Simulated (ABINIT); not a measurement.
A series of runs on Mg2Si (Fm-3m).

```xyz
3
Lattice="0.0000 3.1750 3.1750 3.1750 0.0000 3.1750 3.1750 3.1750 0.0000" Properties=species:S:1:pos:R:3 pbc="T T T"
Mg    1.5875    1.5875    1.5875
Mg    4.7625    4.7625    4.7625
Si    0.0000    0.0000    0.0000
```

The cell and positions come from the Crystallography Open Database and are kept as given unless a step says otherwise.

One G0W0 run on PBEsol (4×4×4 mesh, 232 bands, screening to 179.6 eV, Godby-Needs plasmon pole) corrected all points of the mesh. The rows give the highest filled level at some of them and its correction, each set counted from its own valence top. Program: ABINIT 10.8.3.

| k point | PBEsol level (eV) | correction (eV) |
| --- | --- | --- |
| (-0.250, 0.500, 0.250) | -2.694 | 0.106 |
| (0.500, 0.500, 0.000) | -1.96 | 0.044 |
| (0.500, 0.250, 0.000) | -1.476 | 0.052 |
| (0.250, 0.250, 0.000) | -1.266 | 0.056 |
| (-0.250, 0.250, 0.000) | -0.8116 | 0.049 |
| (0.250, 0.000, 0.000) | -0.435 | 0.034 |
| Γ | 0 | 0.000 |

Fit the values against the PBEsol level by a straight line and predict the withheld point, (0.500, 0.000, 0.000) (PBEsol level = -0.7058). How good is the prediction?

Least squares: the means are x = -1.235 and y = 0.049 eV; Σ(x − x̄)(y − ȳ) = -0.153 and Σ(x − x̄)² = 5.058, so the slope is -0.03026.

correction: 0.011 −0.0303 x eV, with an r.m.s. residual of 0.014 eV. It predicts 0.033 eV; the run gave 0.029 eV, a miss of −0.004 eV, 4 % of the range of the series. The miss is well under the scatter of the fit, which is partly luck.

A rigid shift has slope zero. Here the highest filled band is squeezed by 3.0 %, and over these points the correction spans 0.11 eV.

Limits: not at the basis limit; mesh may overstate the screening; coarse k mesh.

Wall times in the study that this comes from, which may hold more runs than are used here (ABINIT, PBEsol, Mg2Si, 3 atoms, cutoff 38 Ha), all on 4 MPI ranks of Arm Neoverse V1, shared host:

| run | k-mesh | bands | screening cutoff | frequencies | wall time |
| --- | --- | --- | --- | --- | --- |
| SCF | 6×6×6 | – | – | – | 12 s |
| states at fixed density | 4×4×4 | 240 | – | – | 2.5 min |
| screening | 4×4×4 | 232 | 6.6 Ha | plasmon pole | 2.1 min |
| G0W0 self-energy | 4×4×4 | 232 | 6.6 Ha | plasmon pole | 7 min |

Each time is that of one step. Some steps read the files of earlier runs, which need not all be listed here.

[Paths, hosts, dates, memory and timing lines, banners, echoed tables and standing remarks are left out of the program output.]

[Logs are printed without paths, hosts, clocks, repeated set-up lines and the standing remarks that a program may print on its own settings, such as how far it seeks lower states.]

[Runs of the session that timed out or met a known fault of the program may be left out.]

[Hosts, paths, dates, database ids (printed as entryN), source tags and the programs' standing remarks are cut or masked in the printed files.]

[G0W0 gaps are taken among the corrected bands and points alone; a level outside them can change the order at an edge.]

[Where the unnamed code stands beside ABINIT at settings called matched, ABINIT's density can come from a denser mesh and the files from another edition; pairs whose starting gaps differed by over 0.03 eV were left out, so agreement reads better than it is.]
